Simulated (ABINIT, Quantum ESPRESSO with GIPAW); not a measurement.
# Shieldings in CsI in space group Pm-3m from a nuclear dipole's orbital moment, part 2 of 3

How well do two plane-wave methods agree on the shieldings of CsI in space group Pm-3m?

ABINIT 10.8.3 and Quantum ESPRESSO with GIPAW.

So far: Starting point; GIPAW: ground state; GIPAW: response.

## Step 4: Converse method: dipole on Cs1; PBE, zora 0, 19 Ha, 4×4×4 (shifted)

Level of this step: DFT, PBE, plane-wave PAW (JTH 2.0), scalar-relativistic datasets, non-relativistic dipole terms (zora 0), shielding from the orbital moment that a nuclear dipole induces (ABINIT).

A nuclear dipole of one atomic unit is put on one atom. The ground state with the dipole is followed by the k-derivatives of the wave functions, and the induced orbital moment, with its sign turned, is the shielding tensor applied to the dipole's direction; the site's symmetry gives the rest. The dipole breaks time reversal, so the whole zone is sampled. JTH 2.0 datasets hold the cores' Lamb term.

run.abi reads:

```
ndtset 2
acell 3*1.0 Angstrom
rprim
  4.56670000 0.00000000 0.00000000
  0.00000000 4.56670000 0.00000000
  0.00000000 0.00000000 4.56670000
natom 2
ntypat 2
znucl 55 53
typat 1 2
xred
  0.00000000 0.00000000 0.00000000
  0.50000000 0.50000000 0.50000000
pseudos "Cs_PBE_JTH.xml, I_PBE_JTH.xml"
ecut 19
pawecutdg 38
pawovlp -1
kptopt 3
ngkpt 4 4 4
nshiftk 1
shiftk 0.5 0.5 0.5
nband 8
occopt 1
nsym 1
symmorphi 0
istwfk *1
chkprim 0
chksymbreak 0
chksymtnons 0
optforces 0
optstress 0
pawcpxocc 2
usexcnhat 0
paral_atom 0
paral_kgb 0
prtden 0
prteig 0
prtebands 0
prtgsr 0
natnd 1
iatnd 1
atndlist 1 0 0
tolvrs1 1d-14
nstep1 50
rfddk2 1
rfdir2 1 1 1
iscf2 -3
getwfk2 -1
orbmag2 2
tolwfr2 1d-18
nstep2 30
prtwf2 0
```

Launch:

```
abinit run.abi > log
```

Numbers of over 12 decimals in the logs are rounded to 6 here.

The log of the run:

```text
DATASET    1 : space group P1 (#  1); Bravais aP (primitive triclinic)
[...]
Values of the parameters that define the memory need for DATASET  1.
     intxc =       0    ionmov =       0      iscf =      17    lmnmax =      18
     lnmax =       6     mgfft =      36  mpssoang =       3    mqgrid =    3001
     natom =       2  nloc_mem =       2    nspden =       1   nspinor =       1
    nsppol =       1      nsym =       1    n1xccc =       1    ntypat =       2
    occopt =       1   xclevel =       2
       mpw =        2553          nfft =       46656          nkpt =          64
 PAW method is used; the additional fine FFT grid is defined by:
   mgfftf=        48    nfftf =    110592
[...]
DATASET    2 : space group P1 (#  1); Bravais aP (primitive triclinic)
[...]
Values of the parameters that define the memory need for DATASET  2 (RF).
     intxc =       0      iscf =      -3    lmnmax =      18     lnmax =       6
     mgfft =      36  mpssoang =       3    mqgrid =    3001     natom =       2
  nloc_mem =       2    nspden =       1   nspinor =       1    nsppol =       1
      nsym =       1    n1xccc =       1    ntypat =       2    occopt =       1
   xclevel =       2
      nfft =       46656          nkpt =          64
[...]
acell      1.8897261259E+00  1.8897261259E+00  1.8897261259E+00 Bohr
              amu      1.32905430E+02  1.26904470E+02
         atndlist      1.0000000000E+00  0.0000000000E+00  0.0000000000E+00
[...]
ecut      1.90000000E+01 Hartree
           getwfk1          0
           getwfk2         -1
            iatnd        1    0
             iscf1         17
             iscf2         -3
              ixc     -101130
           jdtset        1    2
     [kpt list left out]
           kptopt           3
         kptrlatt        4    0    0      0    4    0      0    0    4
[...]
natnd           1
            natom           2
            nband           8
           ndtset           2
            ngfft          36      36      36
          ngfftdg          48      48      48
             nkpt          64
            nstep1         50
            nstep2         30
             nsym           1
           ntypat           2
        nucdipmom      1.0000000000E+00  0.0000000000E+00  0.0000000000E+00
[...]
occ      2.000000  2.000000  2.000000  2.000000  2.000000  2.000000
[...]
optforces           0
        optstress           0
           orbmag1          0
           orbmag2          2
        pawcpxocc           2
        pawecutdg      3.80000000E+01 Hartree
          pawovlp     -1.0000000000E+00
[...]
rfddk1          0
            rfddk2          1
            rprim      4.5667000000E+00  0.0000000000E+00  0.0000000000E+00
[...]
shiftk      5.00000000E-01  5.00000000E-01  5.00000000E-01
          spgroup           1
        symmorphi           0
           tolvrs1     1.00000000E-14
           tolvrs2     0.00000000E+00
           tolwfr1     0.00000000E+00
           tolwfr2     1.00000000E-18
            typat      1  2
        usexcnhat           0
           useylm           1
     [wtk list left out]
[...]
xred      0.0000000000E+00  0.0000000000E+00  0.0000000000E+00
[...]
znucl       55.00000   53.00000
[...]
dimensions: {natom: 2, nkpt: 64, mband: 8, nsppol: 1, nspinor: 1, nspden: 1, mpw: 2553, }
cutoff_energies: {ecut:  19.0, pawecutdg:  38.0, }
electrons: {nelect:   1.60000000E+01, charge:   0.00000000E+00, occopt:   1.00000000E+00, tsmear:   1.00000000E-02, }
[...]
Unit cell volume ucvol=  6.4269371E+02 bohr^3
[...]
Coarse grid specifications (used for wave-functions):
[...]
Fine grid specifications (used for densities):
[...]
2.17409093E+03                                ecore*ucvol(ha*bohr**3)
[...]
solver: {iscf: 17, nstep: 50, nline: 4, wfoptalg: 10, }
tolerances: {tolvrs: 1.00E-14, }
[...]
ETOT  1  -32.214397398698    -3.221E+01 4.244E-02 3.362E-01
 ETOT  2  -32.230223967911    -1.583E-02 1.130E-06 8.022E-02
 ETOT  3  -32.229604627396     6.193E-04 6.201E-06 2.767E-02
 ETOT  4  -32.229498877174     1.058E-04 6.187E-06 2.211E-03
 ETOT  5  -32.229530092933    -3.122E-05 2.062E-07 1.057E-04
 ETOT  6  -32.229533418792    -3.326E-06 1.775E-09 4.876E-06
 ETOT  7  -32.229533604287    -1.855E-07 2.157E-10 2.724E-07
 ETOT  8  -32.229533617150    -1.286E-08 6.483E-12 1.761E-08
 ETOT  9  -32.229533617656    -5.051E-10 1.757E-12 1.043E-09
 ETOT 10  -32.229533617662    -6.601E-12 3.369E-13 1.014E-10
 ETOT 11  -32.229533617664    -1.663E-12 3.994E-15 6.718E-12
 ETOT 12  -32.229533617664    -1.563E-13 2.653E-16 1.571E-12
 ETOT 13  -32.229533617664     1.847E-13 1.836E-16 1.696E-13
 ETOT 14  -32.229533617663     3.126E-13 1.211E-17 3.715E-14
 ETOT 15  -32.229533617664    -2.203E-13 3.605E-18 6.746E-15

 At SCF step   15       nres2   =  6.75E-15 < tolvrs=  1.00E-14 =>converged.
[...]
f-sum rule ratio=    1.0672222578E+00
 Expectation of eigenvalue derivatives (hartree) for nkpt=  64  k points:
  (in case of degenerate eigenvalues, averaged derivative)
 [levels by k-point left out]

 Nine components of 2nd-order total energy (hartree) are
 1,2,3: 0th-order hamiltonian combined with 1st-order wavefunctions
     kin0=   1.69846873E+01 eigvalue=   4.64958983E+00  local=  -1.00856486E+01  nclr dpl0=  -4.53104878E-08
 4,5,6: 1st-order hamiltonian combined with 1st and 0th-order wfs
     kin1=  -1.81034726E+01  Hartree=   0.00000000E+00     xc=   0.00000000E+00  nclr dpl1=   0.00000000E+00
 7,8,9: eventually, occupation + non-local contributions
    edocc=   0.00000000E+00     enl0=  -1.48555994E+00   enl1=  -2.15596438E+00
 10: eventually, PAW "on-site" Hxc contribution: epaw1=   0.00000000E+00
 1-10 gives the relaxation energy (to be shifted if some occ is /=2.0)
   erelax=  -1.01963685E+01
 11 Contribution from 1st-order change of wavefunctions overlap
 eovl1 =  -6.66499716E-02
  No Ewald or frozen-wf contrib.: the relaxation energy is the total one
 2DEtotal=   -0.1019636847E+02 Ha. Also 2DEtotal=   -0.277457320868E+03 eV
    (  non-var. 2DEtotal :   -1.0196368474E+01 Ha)
[...]
symkpt : not enough symmetry to change the number of k points.

 Initialisation of the first-order wave-functions :
  ireadwf=   0
[...]
solver: {iscf: -3, nstep: 30, nline: 4, wfoptalg: 10, }
tolerances: {tolwfr: 1.00E-18, }
[...]
ETOT  8  -10.196378916340     -7.105E-15 1.265E-18 0.000E+00
 ETOT  9  -10.196378916340      0.000E+00 9.902E-19 0.000E+00

 At SCF step    9   max residual=  9.90E-19 < tolwfr=  1.00E-18 =>converged.
[...]
----iterations are completed or convergence reached----
[...]
f-sum rule ratio=    1.0672222612E+00
 Expectation of eigenvalue derivatives (hartree) for nkpt=  64  k points:
  (in case of degenerate eigenvalues, averaged derivative)
 [levels by k-point left out]

 Nine components of 2nd-order total energy (hartree) are
 1,2,3: 0th-order hamiltonian combined with 1st-order wavefunctions
     kin0=   1.69846844E+01 eigvalue=   4.64959198E+00  local=  -1.00856388E+01  nclr dpl0=   7.12812276E-08
 4,5,6: 1st-order hamiltonian combined with 1st and 0th-order wfs
     kin1=  -1.81034727E+01  Hartree=   0.00000000E+00     xc=   0.00000000E+00  nclr dpl1=  -5.54657193E-10
 7,8,9: eventually, occupation + non-local contributions
    edocc=   0.00000000E+00     enl0=  -1.48555611E+00   enl1=  -2.15598776E+00
 10: eventually, PAW "on-site" Hxc contribution: epaw1=   0.00000000E+00
 1-10 gives the relaxation energy (to be shifted if some occ is /=2.0)
   erelax=  -1.01963789E+01
 11 Contribution from 1st-order change of wavefunctions overlap
 eovl1 =  -6.66486946E-02
  No Ewald or frozen-wf contrib.: the relaxation energy is the total one
 2DEtotal=   -0.1019637892E+02 Ha. Also 2DEtotal=   -0.277457605003E+03 eV
    (  non-var. 2DEtotal :   -1.0196378915E+01 Ha)
[...]
symkpt : not enough symmetry to change the number of k points.

 Initialisation of the first-order wave-functions :
  ireadwf=   0
[...]
solver: {iscf: -3, nstep: 30, nline: 4, wfoptalg: 10, }
tolerances: {tolwfr: 1.00E-18, }
[...]
ETOT  2  -10.196374033641     -1.030E-02 1.080E-05 0.000E+00
 ETOT  3  -10.196378911881     -4.878E-06 8.664E-09 0.000E+00
 ETOT  4  -10.196378917725     -5.843E-09 4.007E-11 0.000E+00
 ETOT  5  -10.196378917743     -1.833E-11 6.044E-13 0.000E+00
 ETOT  6  -10.196378917743     -1.545E-13 6.842E-15 0.000E+00
 ETOT  7  -10.196378917743     -3.553E-14 1.090E-16 0.000E+00
 ETOT  8  -10.196378917743      2.309E-14 1.265E-18 0.000E+00
 ETOT  9  -10.196378917743     -5.329E-15 9.902E-19 0.000E+00

 At SCF step    9   max residual=  9.90E-19 < tolwfr=  1.00E-18 =>converged.
[...]
----iterations are completed or convergence reached----
[...]
f-sum rule ratio=    1.0672222614E+00
 Expectation of eigenvalue derivatives (hartree) for nkpt=  64  k points:
  (in case of degenerate eigenvalues, averaged derivative)
 [levels by k-point left out]

 Nine components of 2nd-order total energy (hartree) are
 1,2,3: 0th-order hamiltonian combined with 1st-order wavefunctions
     kin0=   1.69846844E+01 eigvalue=   4.64959198E+00  local=  -1.00856388E+01  nclr dpl0=   7.12812277E-08
 4,5,6: 1st-order hamiltonian combined with 1st and 0th-order wfs
     kin1=  -1.81034727E+01  Hartree=   0.00000000E+00     xc=   0.00000000E+00  nclr dpl1=  -5.54657326E-10
 7,8,9: eventually, occupation + non-local contributions
    edocc=   0.00000000E+00     enl0=  -1.48555612E+00   enl1=  -2.15598776E+00
 10: eventually, PAW "on-site" Hxc contribution: epaw1=   0.00000000E+00
 1-10 gives the relaxation energy (to be shifted if some occ is /=2.0)
   erelax=  -1.01963789E+01
 11 Contribution from 1st-order change of wavefunctions overlap
 eovl1 =  -6.66486944E-02
  No Ewald or frozen-wf contrib.: the relaxation energy is the total one
 2DEtotal=   -0.1019637892E+02 Ha. Also 2DEtotal=   -0.277457605041E+03 eV
    (  non-var. 2DEtotal :   -1.0196378917E+01 Ha)
[...]
Orbital magnetic moment computed with DFPT derivative wavefunctions

 Orbital magnetic moment, Cartesian directions :
 -5.30599979E-03  1.01381639E-09 -1.99566366E-10

 Chern vector, Cartesian directions :
 -2.80419083E-07 -4.19580654E-12  3.57142023E-12

 Orbital magnetic moment, term-by-term breakdown :
     rho(1) CC :  -4.90009739E-03  5.33837052E-10 -1.67497361E-10
    rho(1) VV1 :  -1.11206803E-03  1.11808741E-11 -7.67045780E-12
    rho(1) VV2 :   1.55955602E-05 -6.60528526E-12 -1.00786814E-14
     rho(0) NL :   6.58136546E-03  4.84434282E-10  3.50625520E-11
   <L_R> terms :   9.91758121E-05 -9.03129720E-12 -5.94518595E-11
 <A0.An> terms :  -5.21715117E-06  7.61324914E-16  8.39072364E-16
    Lamb terms :  -5.98475404E-03  0.00000000E+00  0.00000000E+00
 Chern vector, term-by-term breakdown :
  Ch CC :  -3.32268012E-06 -4.12832284E-12  3.51981000E-12
 Ch vv1 :   3.04226103E-06 -6.74836919E-14  5.16102271E-14
 Ch vv2 :  -6.02187486E-22  7.27280066E-22  1.47394274E-22
[...]
---- first-order wavefunction calculations are completed ----

 respfn : d/dk was computed, but no 2DTE, so no DDB output.

== END DATASET(S) ==

[key lines of the parts left out:]
Total energy DC (eV): -4.05545544760372E+05
```

Along the dipole the shielding is 5306.0 ppm. The Chern vector, which should vanish, has length 2.8e-07. In mesh series on salts like this, lengths over 2.5e-7 went with errors from several ppm on light ions to many hundreds on heavy ones, so the run counts as not converged.

## Step 5: Converse method: dipole on Cs1; PBE, zora 3, 19 Ha, 4×4×4 (shifted)

Against a zora 0 run on the same mesh, two-component wave functions with spin-orbit coupling and the ZORA dipole terms are switched on, to see what they add.

Edit run.abi of step 4 so:

```diff
@@ -21,4 +21,6 @@
 shiftk 0.5 0.5 0.5
-nband 8
+nband 16
 occopt 1
+zora 3
+nspinor 2
 nsym 1
```

Launch:

```
abinit run.abi > log
```

The log of the run:

```text
[... set-up and SCF cycles left out ...]

 Orbital magnetic moment computed with DFPT derivative wavefunctions

 Orbital magnetic moment, Cartesian directions :
 -5.34725108E-03  7.49705199E-10  4.77337840E-10

 Chern vector, Cartesian directions :
  1.25299452E-06  3.92529054E-13 -4.96079950E-13

 Orbital magnetic moment, term-by-term breakdown :
     rho(1) CC :  -3.69567572E-03  2.11282264E-11  1.00579012E-10
    rho(1) VV1 :  -7.30569795E-04  3.64873990E-13  1.12292943E-12
    rho(1) VV2 :   7.67465594E-07  1.08786675E-12 -4.17820269E-13
     rho(0) NL :   5.00067545E-03  7.57056456E-10  3.15521066E-10
   <L_R> terms :   6.75780853E-05 -2.99313138E-11  6.05326169E-11
 <A0.An> terms :  -5.27252116E-06 -9.10559506E-16  3.54620832E-17
    Lamb terms :  -5.98475404E-03  0.00000000E+00  0.00000000E+00
 Chern vector, term-by-term breakdown :
  Ch CC :  -1.09070802E-06  3.94760636E-13 -5.07883091E-13
 Ch vv1 :   2.34370253E-06 -2.23158215E-15  1.18031408E-14
 Ch vv2 :   1.15805286E-22 -4.55663172E-24 -1.63886898E-23
[...]
---- first-order wavefunction calculations are completed ----

 respfn : d/dk was computed, but no 2DTE, so no DDB output.

== END DATASET(S) ==
```

Along the dipole the shielding is 5347.3 ppm. The Chern vector, which should vanish, has length 1.3e-06. In mesh series on salts like this, lengths over 2.5e-7 went with errors from several ppm on light ions to many hundreds on heavy ones, so the run counts as not converged.

## Step 6: Converse method: dipole on Cs1; r2SCAN, zora 0, 23 Ha, 4×4×4 (shifted)

Against the PBE run at zora 0 on the same mesh, the functional is changed and the cutoff raised.

Edit run.abi of step 5 so:

```diff
@@ -14,4 +14,6 @@
 pseudos "Cs_PBE_JTH.xml, I_PBE_JTH.xml"
-ecut 19
-pawecutdg 38
+ixc -497498
+usekden 1
+ecut 23
+pawecutdg 46
 pawovlp -1
@@ -21,6 +23,4 @@
 shiftk 0.5 0.5 0.5
-nband 16
+nband 8
 occopt 1
-zora 3
-nspinor 2
 nsym 1
```

Launch:

```
abinit run.abi > log
```

The log of the run:

```text
[... set-up and SCF cycles left out ...]

 Orbital magnetic moment computed with DFPT derivative wavefunctions

 Orbital magnetic moment, Cartesian directions :
 -5.50575389E-03 -6.64204903E-10  1.72356229E-09

 Chern vector, Cartesian directions :
 -6.65182994E-07 -1.30262250E-12 -7.86016747E-12

 Orbital magnetic moment, term-by-term breakdown :
     rho(1) CC :  -5.07360011E-03  4.81148436E-11  9.05925809E-10
    rho(1) VV1 :  -1.07358940E-03  5.55418762E-12  2.03350987E-12
    rho(1) VV2 :   1.46801161E-05 -5.99311108E-13  3.75011729E-12
     rho(0) NL :   6.51781004E-03 -7.18121647E-10  9.85020161E-10
   <L_R> terms :   9.90325354E-05  8.45640194E-13 -1.73171839E-10
 <A0.An> terms :  -5.33303046E-06  1.38406442E-15  4.52874698E-15
    Lamb terms :  -5.98475404E-03  0.00000000E+00  0.00000000E+00
 Chern vector, term-by-term breakdown :
  Ch CC :  -3.52281651E-06 -1.26942096E-12 -7.84876149E-12
 Ch vv1 :   2.85763351E-06 -3.32015476E-14 -1.14059827E-14
 Ch vv2 :   1.12496563E-22  1.95477611E-22  8.24203929E-22
[...]
---- first-order wavefunction calculations are completed ----

 respfn : d/dk was computed, but no 2DTE, so no DDB output.

== END DATASET(S) ==
```

Along the dipole the shielding is 5505.8 ppm. The Chern vector, which should vanish, has length 6.7e-07. In mesh series on salts like this, lengths over 2.5e-7 went with errors from several ppm on light ions to many hundreds on heavy ones, so the run counts as not converged.

(Continued in part 3 of 3.)

[Banner, clock, file and dataset-listing lines were taken out of the logs.]

[Logs are printed without paths, hosts, clocks, repeated set-up lines and the standing remarks that a program may print on its own settings, such as how far it seeks lower states.]

[Hosts, paths, dates, database ids (printed as entryN), source tags and the programs' standing remarks are cut or masked in the printed files.]

[This study's Quantum ESPRESSO runs used a patched development version (8.0dev).]
